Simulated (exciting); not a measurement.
Ba2NCl, space group R-3m, N K edge of atom 4, with 6 Ba at 2.81 Å (octahedral, site symmetry -3m); the tensor is averaged over the atoms equivalent by symmetry. Method: exciting, all-electron LAPW+lo, LDA, exchange and screened direct term (singlet BSE), 3×3×3 shifted k points, 62 conduction bands, |G+q| up to 3 bohr⁻¹, full RPA screening with nempty = 94, Lorentzian half width 0.45 eV.

```xyz
4
Lattice="2.0661 1.1929 7.6479 -2.0661 1.1929 7.6479 0.0000 -2.3858 7.6479" Properties=species:S:1:pos:R:3 pbc="T T T"
Ba    0.0000    0.0000   17.6333
Ba    0.0000    0.0000    5.3105
Cl    0.0000    0.0000    0.0000
N     0.0000    0.0000   11.4719
```

Energy from the Kohn–Sham onset, core level to the lowest empty state found on the meshes used; scaled to the maximum of the polarisation mean:

```
E (eV)  curve 1  curve 2
  -3.5     0.02     0.03
  -3.0     0.03     0.03
  -2.5     0.03     0.04
  -2.0     0.04     0.06
  -1.5     0.06     0.08
  -1.0     0.09     0.13
  -0.5     0.16     0.27
   0.0     0.31     0.54
   0.5     0.55     0.88
   1.0     0.89     1.16
   1.5     0.85     0.81
   2.0     0.73     0.55
   2.5     0.67     0.42
   3.0     0.61     0.43
   3.5     0.57     0.47
   4.0     0.53     0.57
   4.5     0.48     0.56
   5.0     0.43     0.51
   5.5     0.38     0.54
   6.0     0.37     0.44
   6.5     0.48     0.44
   7.0     0.51     0.42
   7.5     0.33     0.28
   8.0     0.20     0.17
   8.5     0.20     0.15
   9.0     0.27     0.19
   9.5     0.24     0.17
  10.0     0.23     0.14
  10.5     0.24     0.13
  11.0     0.25     0.17
  11.5     0.21     0.25
  12.0     0.17     0.26
  12.5     0.14     0.24
  13.0     0.13     0.22
  13.5     0.13     0.19
  14.0     0.13     0.16
  14.5     0.14     0.16
  15.0     0.14     0.17
  15.5     0.16     0.14
  16.0     0.15     0.14
  16.5     0.15     0.13
  17.0     0.16     0.14
  17.5     0.17     0.17
  18.0     0.16     0.20
  18.5     0.18     0.17
  19.0     0.24     0.17
  19.5     0.22     0.18
  20.0     0.20     0.23
  20.5     0.16     0.27
  21.0     0.12     0.20
  21.5     0.12     0.15
```

Q: The curves are the diagonal elements of Im ε for ε ∥ c and ⊥ c. Which is which?

Curve 1: ε ⊥ c, maxima 1.2 eV (0.94), 6.8 eV (0.53) and 9.1 eV (0.27); 3 lower ones aren't listed. Curve 2: ε ∥ c, maxima 1.0 eV (1.16), 4.2 eV (0.58) and 5.4 eV (0.54); 5 lower ones aren't listed. A K edge probes the empty p states along ε, which follow the bonds' lengths and directions.

Wall times in the study that this comes from, which may hold more runs than are used here (exciting, LDA, LAPW, Ba2NCl, 4 atoms, k-mesh 3×3×3), all on 4 MPI ranks of Intel Xeon at 2.70GHz, shared host:

| run | empty bands | runs | wall time |
| --- | --- | --- | --- |
| SCF | – | 2 | 51 to 62 s each |
| core-level BSE | 62 | 1 | 34 min |

Each time is that of one step. Some steps read the files of earlier runs, which need not all be listed here.

[Banner, clock and machine lines of the logs are left out without a mark of their own.]

[Logs are printed without paths, hosts, clocks, repeated set-up lines and the standing remarks that a program may print on its own settings, such as how far it seeks lower states.]

[Hosts, paths, dates, database ids (printed as entryN), source tags and the programs' standing remarks are cut or masked in the printed files.]
